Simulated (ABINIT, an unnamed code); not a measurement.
# Ta (Im-3m): phonons and their coupling to the electrons, part 3 of 7

How strong is the electron-phonon coupling in Ta (Im-3m)?

ABINIT 10.8.3; DFT PBE, scalar-relativistic, plane waves, PseudoDojo norm-conserving pseudopotentials.

So far. Step 3 (Relaxing the cell and atoms): The volume changes by +1.6 % in this run and stands +1.6 % from the first cell. Step 4 (Self-consistent run for the response): The cell stands at -0.57 GPa: the relaxation ran with a smoothed and higher cutoff, and the difference is a stress of the finite basis. The relaxed cell has a = 3.320 Å (conventional setting).

### 6. Linear response on the mesh

Linear response treats each wavevector of the 6×6×6 mesh in the unit cell; the first-order potentials are kept for the electron-phonon matrix elements.

dfpt_q.abi

```
ndtset 15

# wavevectors
qpt1 0.1666666667 0.0 0.0
qpt2 0.3333333333 0.0 0.0
qpt3 0.5 0.0 0.0
qpt4 0.1666666667 0.1666666667 0.0
qpt5 0.3333333333 0.1666666667 0.0
qpt6 0.3333333333 0.3333333333 0.0
qpt7 0.1666666667 0.1666666667 0.1666666667
qpt8 0.3333333333 0.1666666667 0.1666666667
qpt9 -0.1666666667 0.1666666667 0.1666666667
qpt10 -0.3333333333 0.3333333333 0.1666666667
qpt11 0.5 0.5 0.1666666667
qpt12 -0.3333333333 0.5 0.1666666667
qpt13 -0.3333333333 0.3333333333 0.3333333333
qpt14 0.5 0.5 0.3333333333
qpt15 0.5 0.5 0.5

# displacements
getwfk_filepath "gso_WFK"
getwfq_filepath "gso_WFK"
kptopt 3
nqpt 1
rfphon 1
rfatpol 1 1
rfdir 1 1 1
tolvrs 1.0d-10
prtwf 0
prtpot 1

# basis, mesh and filling
ecut 25.0
ngkpt 12 12 12
nshiftk 1
shiftk 0.0 0.0 0.0
istwfk *1
occopt 7
tsmear 0.01
nband 12
nstep 100
diemac 1000000.0
prtebands 0
prtgsr 0

# cell and atoms
acell 5.43274471 5.43274471 5.43274471
rprim 
    -0.5773502692 0.5773502692 0.5773502692
    0.5773502692 -0.5773502692 0.5773502692
    0.5773502692 0.5773502692 -0.5773502692
ntypat 1
znucl 73
natom 1
typat 1
xred 
    0.0 0.0 0.0
pp_dirpath "./pseudo"
pseudos "Ta.upf"
```

Command:

```sh
$ OMP_NUM_THREADS=1 mpirun -n 16 abinit dfpt_q.abi > dfpt_q.log
```

Numbers of over 12 decimals in the logs are rounded to 6 here.

dfpt_q.abo, the main output file:

```text
[banners, grids, parts of the stress and lines that vanish by symmetry left out]
- input  file    -> dfpt_q.abi
- output file    -> dfpt_q.abo
- root for input  files -> dfpt_qi
[...]
DATASET    1 : space group Im -3 m (#229); Bravais cI (body-center cubic)
[...]
nfft =       19683          nkpt =        1728
[...]
DATASET    2 : space group Im -3 m (#229); Bravais cI (body-center cubic)
[...]
nfft =       19683          nkpt =        1728
[...]
DATASET    3 : space group Im -3 m (#229); Bravais cI (body-center cubic)
[...]
nfft =       19683          nkpt =        1728
[...]
DATASET    4 : space group Im -3 m (#229); Bravais cI (body-center cubic)
[...]
nfft =       19683          nkpt =        1728
[...]
DATASET   14 : space group Im -3 m (#229); Bravais cI (body-center cubic)
[...]
nfft =       19683          nkpt =        1728
[...]
DATASET   15 : space group Im -3 m (#229); Bravais cI (body-center cubic)
[...]
nfft =       19683          nkpt =        1728
[...]
== DATASET  1 ==================================================================
[...]
cutoff_energies: {ecut:  25.0, pawecutdg:  -1.0, }
[...]
Perturbation : displacement of atom   1   along direction   1
[...]
-ETOT  1   96.151449002182     -1.448E+03 2.573E+00 3.405E+06
 ETOT  2   853.73310642909      7.576E+02 1.458E-01 3.052E+07
 ETOT  3   1.237475     -8.525E+02 6.419E-02 2.623E+03
 ETOT  4   1.160981     -7.649E-02 1.677E-04 7.425E-01
 ETOT  5   1.160928     -5.264E-05 1.986E-06 5.136E-03
[...]
At SCF step   11       vres2   =  3.95E-12 < tolvrs=  1.00E-10 =>converged.
[...]
Perturbation : displacement of atom   1   along direction   2
[...]
-ETOT  1  0.526170     -1.218E+03 2.492E+00 1.267E+02
[...]
At SCF step   12       vres2   =  5.84E-15 < tolvrs=  1.00E-10 =>converged.
[...]
Phonon wavevector (reduced coordinates) :  0.16667  0.00000  0.00000
 Phonon energies in Hartree :
[...]
Phonon frequencies in cm-1    :
-  3.832227E+01  4.862341E+01  8.621669E+01
[...]
== DATASET  2 ==================================================================
[...]
cutoff_energies: {ecut:  25.0, pawecutdg:  -1.0, }
[...]
Perturbation : displacement of atom   1   along direction   1
[...]
-ETOT  1   28.829069043516     -1.503E+03 2.530E+00 2.368E+05
[...]
At SCF step   11       vres2   =  2.19E-12 < tolvrs=  1.00E-10 =>converged.
[...]
Perturbation : displacement of atom   1   along direction   2
[...]
-ETOT  1   1.694919     -1.230E+03 2.545E+00 9.796E+01
[...]
At SCF step   11       vres2   =  1.31E-12 < tolvrs=  1.00E-10 =>converged.
[...]
Phonon wavevector (reduced coordinates) :  0.33333  0.00000  0.00000
 Phonon energies in Hartree :
[...]
Phonon frequencies in cm-1    :
-  7.625970E+01  1.057797E+02  1.247549E+02
[...]
== DATASET  3 ==================================================================
[...]
cutoff_energies: {ecut:  25.0, pawecutdg:  -1.0, }
[...]
Perturbation : displacement of atom   1   along direction   1
[...]
-ETOT  1   8.940118     -1.516E+03 2.632E+00 2.412E+04
[...]
Perturbation : displacement of atom   1   along direction   2
[...]
-ETOT  1   2.514163     -1.236E+03 3.169E+00 8.970E+01
[...]
Phonon wavevector (reduced coordinates) :  0.50000  0.00000  0.00000
 Phonon energies in Hartree :
[...]
Phonon frequencies in cm-1    :
-  8.733284E+01  1.364681E+02  1.408683E+02
[...]
== DATASET  4 ==================================================================
[...]
cutoff_energies: {ecut:  25.0, pawecutdg:  -1.0, }
[...]
Perturbation : displacement of atom   1   along direction   1
[...]
-ETOT  1   16.502549142315     -1.322E+03 2.795E+00 1.799E+05
[...]
Perturbation : displacement of atom   1   along direction   3
[...]
-ETOT  1   1.730352     -1.227E+03 2.698E+00 5.726E+03
[...]
Phonon wavevector (reduced coordinates) :  0.16667  0.16667  0.00000
 Phonon energies in Hartree :
[...]
Phonon frequencies in cm-1    :
-  6.459287E+01  7.105832E+01  1.268855E+02
[...]
== DATASET  5 ==================================================================
[...]
Perturbation : displacement of atom   1   along direction   1
[...]
-ETOT  1   8.930840     -1.437E+03 2.607E+00 3.158E+04
[...]
Perturbation : displacement of atom   1   along direction   2
[...]
-ETOT  1   5.619351     -1.295E+03 3.084E+00 1.501E+04
[...]
Perturbation : displacement of atom   1   along direction   3
[...]
-ETOT  1   2.976104     -1.236E+03 2.471E+00 4.001E+03
[...]
Phonon wavevector (reduced coordinates) :  0.33333  0.16667  0.00000
 Phonon energies in Hartree :
[...]
Phonon frequencies in cm-1    :
-  9.014815E+01  1.124352E+02  1.431547E+02
[...]
== DATASET  6 ==================================================================
[...]
Perturbation : displacement of atom   1   along direction   1
[...]
-ETOT  1   6.527023     -1.421E+03 2.534E+00 1.215E+04
[...]
Perturbation : displacement of atom   1   along direction   3
[...]
-ETOT  1   3.317356     -1.239E+03 2.303E+00 4.896E+03
[...]
Phonon wavevector (reduced coordinates) :  0.33333  0.33333  0.00000
 Phonon energies in Hartree :
[...]
Phonon frequencies in cm-1    :
-  8.444862E+01  1.265710E+02  1.265710E+02
[...]
== DATASET  7 ==================================================================
[...]
Perturbation : displacement of atom   1   along direction   1
[...]
-ETOT  1   4.141335     -1.309E+03 2.551E+00 1.264E+04
[...]
Phonon wavevector (reduced coordinates) :  0.16667  0.16667  0.16667
 Phonon energies in Hartree :
[...]
Phonon frequencies in cm-1    :
-  8.640292E+01  8.640292E+01  1.427737E+02
[...]
== DATASET  8 ==================================================================
[...]
Phonon wavevector (reduced coordinates) :  0.33333  0.16667  0.16667
 Phonon energies in Hartree :
[...]
Phonon frequencies in cm-1    :
-  1.077137E+02  1.132330E+02  1.290637E+02
[...]
== DATASET  9 ==================================================================
[...]
Phonon wavevector (reduced coordinates) : -0.16667  0.16667  0.16667
 Phonon energies in Hartree :
[...]
Phonon frequencies in cm-1    :
-  6.277510E+01  6.277510E+01  1.111493E+02
[...]
== DATASET 10 ==================================================================
[...]
Phonon wavevector (reduced coordinates) : -0.33333  0.33333  0.16667
 Phonon energies in Hartree :
[...]
Phonon frequencies in cm-1    :
-  9.727396E+01  1.133490E+02  1.362791E+02
[...]
== DATASET 11 ==================================================================
[...]
Perturbation : displacement of atom   1   along direction   3
[...]
-ETOT  1   9.869862     -1.271E+03 3.378E+00 2.532E+04
[...]
Phonon wavevector (reduced coordinates) :  0.50000  0.50000  0.16667
 Phonon energies in Hartree :
[...]
Phonon frequencies in cm-1    :
-  9.705909E+01  1.361853E+02  1.457589E+02
[...]
== DATASET 12 ==================================================================
[...]
Perturbation : displacement of atom   1   along direction   1
[...]
-ETOT  1   10.078474281034     -1.384E+03 4.063E+00 2.571E+04
[...]
Perturbation : displacement of atom   1   along direction   2
[...]
-ETOT  1   9.308657     -1.457E+03 4.804E+00 2.279E+04
[...]
Perturbation : displacement of atom   1   along direction   3
[...]
-ETOT  1   11.419029563678     -1.261E+03 2.479E+00 3.080E+04
[...]
Phonon wavevector (reduced coordinates) : -0.33333  0.50000  0.16667
 Phonon energies in Hartree :
[...]
Phonon frequencies in cm-1    :
-  1.100089E+02  1.347926E+02  1.430093E+02
[...]
== DATASET 13 ==================================================================
[...]
Perturbation : displacement of atom   1   along direction   1
[...]
-ETOT  1   13.704888003314     -1.368E+03 5.565E+00 4.341E+04
[...]
Phonon wavevector (reduced coordinates) : -0.33333  0.33333  0.33333
 Phonon energies in Hartree :
[...]
Phonon frequencies in cm-1    :
-  1.378362E+02  1.407097E+02  1.407097E+02
[...]
== DATASET 14 ==================================================================
[...]
cutoff_energies: {ecut:  25.0, pawecutdg:  -1.0, }
[...]
Perturbation : displacement of atom   1   along direction   1
[...]
-ETOT  1   6.751234     -1.405E+03 1.035E+01 6.397E+03
[...]
Perturbation : displacement of atom   1   along direction   3
[...]
-ETOT  1   9.530126     -1.342E+03 4.338E+00 1.457E+04
[...]
At SCF step   11       vres2   =  2.39E-12 < tolvrs=  1.00E-10 =>converged.
[...]
Phonon wavevector (reduced coordinates) :  0.50000  0.50000  0.33333
 Phonon energies in Hartree :
[...]
Phonon frequencies in cm-1    :
-  1.419691E+02  1.512754E+02  1.586824E+02
[...]
== DATASET 15 ==================================================================
[...]
cutoff_energies: {ecut:  25.0, pawecutdg:  -1.0, }
[...]
Perturbation : displacement of atom   1   along direction   1
[...]
-ETOT  1   6.099520     -1.375E+03 2.262E+00 1.683E+03
[...]
ETOT  7   5.393615     -9.075E-09 3.648E-11 7.857E-07
 ETOT  8   5.393615     -3.436E-10 9.913E-13 6.848E-11
 At SCF step    8       vres2   =  6.85E-11 < tolvrs=  1.00E-10 =>converged.
[...]
Phonon wavevector (reduced coordinates) :  0.50000  0.50000  0.50000
 Phonon energies in Hartree :
[...]
Phonon frequencies in cm-1    :
-  1.633609E+02  1.633609E+02  1.633609E+02
[...]
fcart2     0.0000000000E+00  0.0000000000E+00  0.0000000000E+00
            fcart3     0.0000000000E+00  0.0000000000E+00  0.000000
================================================================================
```

This step gave:

```
lowest mode on the q mesh (acoustic ones at the zone centre apart) : 38.32 cm⁻¹
```

Frequencies (cm⁻¹) before the sum rule at the irreducible wavevectors but Γ, which is solved apart; negative means imaginary. Frequencies by wavevector:

| q (fractions) | star | mode 1 | mode 2 | mode 3 |
| --- | --- | --- | --- | --- |
| 0.1667 0 0 | 12 | 38.32 | 48.62 | 86.22 |
| 0.3333 0 0 | 12 | 76.26 | 105.8 | 124.8 |
| 0.5 0 0 | 6 | 87.33 | 136.5 | 140.9 |
| 0.1667 0.1667 0 | 24 | 64.59 | 71.06 | 126.9 |
| 0.3333 0.1667 0 | 48 | 90.15 | 112.4 | 143.2 |
| 0.3333 0.3333 0 | 8 | 84.45 | 126.6 | 126.6 |
| 0.1667 0.1667 0.1667 | 8 | 86.4 | 86.4 | 142.8 |
| 0.3333 0.1667 0.1667 | 12 | 107.7 | 113.2 | 129.1 |
| -0.1667 0.1667 0.1667 | 6 | 62.78 | 62.78 | 111.2 |
| -0.3333 0.3333 0.1667 | 24 | 97.27 | 113.3 | 136.3 |
| 0.5 0.5 0.1667 | 12 | 97.06 | 136.2 | 145.8 |
| -0.3333 0.5 0.1667 | 24 | 110 | 134.8 | 143 |
| -0.3333 0.3333 0.3333 | 6 | 137.8 | 140.7 | 140.7 |
| 0.5 0.5 0.3333 | 12 | 142 | 151.3 | 158.7 |
| 0.5 0.5 0.5 | 1 | 163.4 | 163.4 | 163.4 |

### 7. Dispersion

anaddb transforms the dynamical matrices to force constants and back along the path; points of the mesh come back as solved, but for the sum rule and, in polar crystals, the LO-TO term at Γ; the rest is interpolation.

anaddb.abi

```
ddb_filepath "all_DDB"
output_file "anaddb.abo"
outdata_prefix "anaddb"
ifcflag 1
ngqpt 6 6 6
nqshft 1
q1shft 0.0 0.0 0.0
asr 1
chneut 0
dipdip 0
dipquad 0
quadquad 0
enunit 0
eivec 0
nph1l 62
qph1l 
    0.0 0.0 0.0 1.0
    0.05 -0.05 0.05 1.0
    0.1 -0.1 0.1 1.0
    0.15 -0.15 0.15 1.0
    0.2 -0.2 0.2 1.0
    0.25 -0.25 0.25 1.0
    0.3 -0.3 0.3 1.0
    0.35 -0.35 0.35 1.0
    0.4 -0.4 0.4 1.0
    0.45 -0.45 0.45 1.0
    0.5 -0.5 0.5 1.0
    0.45 -0.45 0.5 1.0
    0.4 -0.4 0.5 1.0
    0.35 -0.35 0.5 1.0
    0.3 -0.3 0.5 1.0
    0.25 -0.25 0.5 1.0
    0.2 -0.2 0.5 1.0
    0.15 -0.15 0.5 1.0
    0.1 -0.1 0.5 1.0
    0.05 -0.05 0.5 1.0
    0.0 0.0 0.5 1.0
    0.0 0.0 0.45 1.0
    0.0 0.0 0.4 1.0
    0.0 0.0 0.35 1.0
    0.0 0.0 0.3 1.0
    0.0 0.0 0.25 1.0
    0.0 0.0 0.2 1.0
    0.0 0.0 0.15 1.0
    0.0 0.0 0.1 1.0
    0.0 0.0 0.05 1.0
    0.0 0.0 0.0 1.0
    0.025 0.025 0.025 1.0
    0.05 0.05 0.05 1.0
    0.075 0.075 0.075 1.0
    0.1 0.1 0.1 1.0
    0.125 0.125 0.125 1.0
    0.15 0.15 0.15 1.0
    0.175 0.175 0.175 1.0
    0.2 0.2 0.2 1.0
    0.225 0.225 0.225 1.0
    0.25 0.25 0.25 1.0
    0.275 0.175 0.275 1.0
    0.3 0.1 0.3 1.0
    0.325 0.025 0.325 1.0
    0.35 -0.05 0.35 1.0
    0.375 -0.125 0.375 1.0
    0.4 -0.2 0.4 1.0
    0.425 -0.275 0.425 1.0
    0.45 -0.35 0.45 1.0
    0.475 -0.425 0.475 1.0
    0.5 -0.5 0.5 1.0
    0.25 0.25 0.25 1.0
    0.225 0.225 0.275 1.0
    0.2 0.2 0.3 1.0
    0.175 0.175 0.325 1.0
    0.15 0.15 0.35 1.0
    0.125 0.125 0.375 1.0
    0.1 0.1 0.4 1.0
    0.075 0.075 0.425 1.0
    0.05 0.05 0.45 1.0
    0.025 0.025 0.475 1.0
    0.0 0.0 0.5 1.0
```

mrgddb.in

```
all_DDB
merged
16
dfpt_gammao_DDB
dfpt_qo_DS1_DDB
dfpt_qo_DS2_DDB
dfpt_qo_DS3_DDB
dfpt_qo_DS4_DDB
dfpt_qo_DS5_DDB
dfpt_qo_DS6_DDB
dfpt_qo_DS7_DDB
dfpt_qo_DS8_DDB
dfpt_qo_DS9_DDB
dfpt_qo_DS10_DDB
dfpt_qo_DS11_DDB
dfpt_qo_DS12_DDB
dfpt_qo_DS13_DDB
dfpt_qo_DS14_DDB
dfpt_qo_DS15_DDB
```

Command:

```sh
$ mrgddb < mrgddb.in > mrgddb.log
$ OMP_NUM_THREADS=1 anaddb anaddb.abi > anaddb.log
```

anaddb.abo, the main output file:

```text
[banners, grids, parts of the stress and lines that vanish by symmetry left out]
-outvars_anaddb: echo values of input variables ----------------------

 Flags :
[...]
Phonon wavevector (reduced coordinates) :  0.00000  0.00000  0.00000
 Phonon energies in Hartree :
[...]
Phonon frequencies in cm-1    :
-  0.000000E+00  0.000000E+00  0.000000E+00
[...]
Phonon wavevector (reduced coordinates) :  0.05000 -0.05000  0.05000
 Phonon energies in Hartree :
[...]
Phonon frequencies in cm-1    :
-  2.141739E+01  2.141739E+01  4.043020E+01
[...]
Phonon wavevector (reduced coordinates) :  0.10000 -0.10000  0.10000
 Phonon energies in Hartree :
[...]
Phonon frequencies in cm-1    :
-  4.008222E+01  4.008222E+01  7.416383E+01
[...]
Phonon wavevector (reduced coordinates) :  0.15000 -0.15000  0.15000
 Phonon energies in Hartree :
[...]
Phonon frequencies in cm-1    :
-  5.681274E+01  5.681274E+01  1.024859E+02
  Phonon wavevector (reduced coordinates) :  0.20000 -0.20000  0.20000
 Phonon energies in Hartree :
[...]
Phonon frequencies in cm-1    :
-  7.634646E+01  7.634646E+01  1.262862E+02
  Phonon wavevector (reduced coordinates) :  0.25000 -0.25000  0.25000
 Phonon energies in Hartree :
[...]
Phonon frequencies in cm-1    :
-  1.010469E+02  1.010469E+02  1.390910E+02
  Phonon wavevector (reduced coordinates) :  0.30000 -0.30000  0.30000
 Phonon energies in Hartree :
[...]
Phonon frequencies in cm-1    :
-  1.265483E+02  1.265483E+02  1.391816E+02
  Phonon wavevector (reduced coordinates) :  0.35000 -0.35000  0.35000
 Phonon energies in Hartree :
[...]
Phonon frequencies in cm-1    :
-  1.384665E+02  1.464214E+02  1.464214E+02
  Phonon wavevector (reduced coordinates) :  0.40000 -0.40000  0.40000
 Phonon energies in Hartree :
[...]
Phonon frequencies in cm-1    :
-  1.471496E+02  1.578049E+02  1.578049E+02
  Phonon wavevector (reduced coordinates) :  0.45000 -0.45000  0.45000
 Phonon energies in Hartree :
[...]
Phonon frequencies in cm-1    :
-  1.586142E+02  1.623540E+02  1.623540E+02
  Phonon wavevector (reduced coordinates) :  0.50000 -0.50000  0.50000
 Phonon energies in Hartree :
[...]
Phonon frequencies in cm-1    :
-  1.633567E+02  1.633567E+02  1.633567E+02
  Phonon wavevector (reduced coordinates) :  0.45000 -0.45000  0.50000
 Phonon energies in Hartree :
[...]
Phonon frequencies in cm-1    :
-  1.614817E+02  1.623098E+02  1.629303E+02
  Phonon wavevector (reduced coordinates) :  0.40000 -0.40000  0.50000
 Phonon energies in Hartree :
[...]
Phonon frequencies in cm-1    :
-  1.557316E+02  1.590101E+02  1.616737E+02
  Phonon wavevector (reduced coordinates) :  0.35000 -0.35000  0.50000
 Phonon energies in Hartree :
[...]
Phonon frequencies in cm-1    :
-  1.460162E+02  1.534732E+02  1.595785E+02
[...]
Phonon wavevector (reduced coordinates) :  0.17500  0.17500  0.32500
 Phonon energies in Hartree :
[...]
Phonon frequencies in cm-1    :
-  1.087401E+02  1.134905E+02  1.277679E+02
  Phonon wavevector (reduced coordinates) :  0.15000  0.15000  0.35000
 Phonon energies in Hartree :
[...]
Phonon frequencies in cm-1    :
-  1.055750E+02  1.134052E+02  1.315638E+02
  Phonon wavevector (reduced coordinates) :  0.12500  0.12500  0.37500
 Phonon energies in Hartree :
[...]
Phonon frequencies in cm-1    :
-  1.021686E+02  1.159004E+02  1.347839E+02
  Phonon wavevector (reduced coordinates) :  0.10000  0.10000  0.40000
 Phonon energies in Hartree :
[...]
Phonon frequencies in cm-1    :
-  9.847461E+01  1.210467E+02  1.368833E+02
  Phonon wavevector (reduced coordinates) :  0.07500  0.07500  0.42500
 Phonon energies in Hartree :
[...]
Phonon frequencies in cm-1    :
-  9.460681E+01  1.277788E+02  1.376585E+02
  Phonon wavevector (reduced coordinates) :  0.05000  0.05000  0.45000
 Phonon energies in Hartree :
[...]
Phonon frequencies in cm-1    :
-  9.098474E+01  1.343767E+02  1.373981E+02
  Phonon wavevector (reduced coordinates) :  0.02500  0.02500  0.47500
 Phonon energies in Hartree :
[...]
Phonon frequencies in cm-1    :
-  8.831749E+01  1.367700E+02  1.391359E+02
  Phonon wavevector (reduced coordinates) :  0.00000  0.00000  0.50000
 Phonon energies in Hartree :
[...]
Phonon frequencies in cm-1    :
-  8.732491E+01  1.364630E+02  1.408634E+02
-
```

This step gave:

| Property | Result |
| --- | --- |
| lowest frequency on the path | 0 cm⁻¹ |

Anaddb. Phonon branches along the path, in cm⁻¹:

| point | branch 1 | branch 2 | branch 3 |
| --- | --- | --- | --- |
| Γ | 0 | 0 | 0 |
| halfway | 101 | 101 | 139 |
| H | 163 | 163 | 163 |
| halfway | 118 | 141 | 153 |
| N | 87 | 136 | 141 |
| halfway | 59 | 75 | 109 |
| Γ | 0 | 0 | 0 |
| halfway | 61 | 61 | 133 |
| P | 118 | 118 | 118 |
| halfway | 97 | 136 | 136 |
| H | 163 | 163 | 163 |
| jump to P | 118 | 118 | 118 |
| halfway | 102 | 116 | 135 |
| N | 87 | 136 | 141 |

The phonon branches as a text plot (rows in cm⁻¹):

```
    160 |         ******                                ***
    153 |             ****                             **
    146 |        **    ** *                           *
    140 |     ****       ******             **         *      ***
    133 |               *  *  **           *  *     **       * *
    126 |    *  *              **              *   *        *
    119 |                *                *     ***   *    *  *
    112 |                       **             * *         ***
    106 |   *             *                   *             **
     99 |     **                  *      *        *  *        *
     92 |                  *                 *                 *
     85 |                   ****                   **           *
     78 |    *                  ** *        *
     71 |  *                            *
     65 |                                  *
     58 |   *                    ** *
     51 |                                 *
     44 |                         **
     37 | **                       *   * *
     31 |                           **  *
     24 | *                         *
     17 |                            * *
     10 |                            *
      3 |*                            *
         Γ           H       N        Γ         P        H|P    N
```

All branches are real along the path.

[end of part 3 of 7]

[Host names and launcher messages were left out of these logs when they were recorded.]

[Logs are printed without paths, hosts, clocks, repeated set-up lines and the standing remarks that a program may print on its own settings, such as how far it seeks lower states.]

[Hosts, paths, dates, database ids (printed as entryN), source tags and the programs' standing remarks are cut or masked in the printed files.]
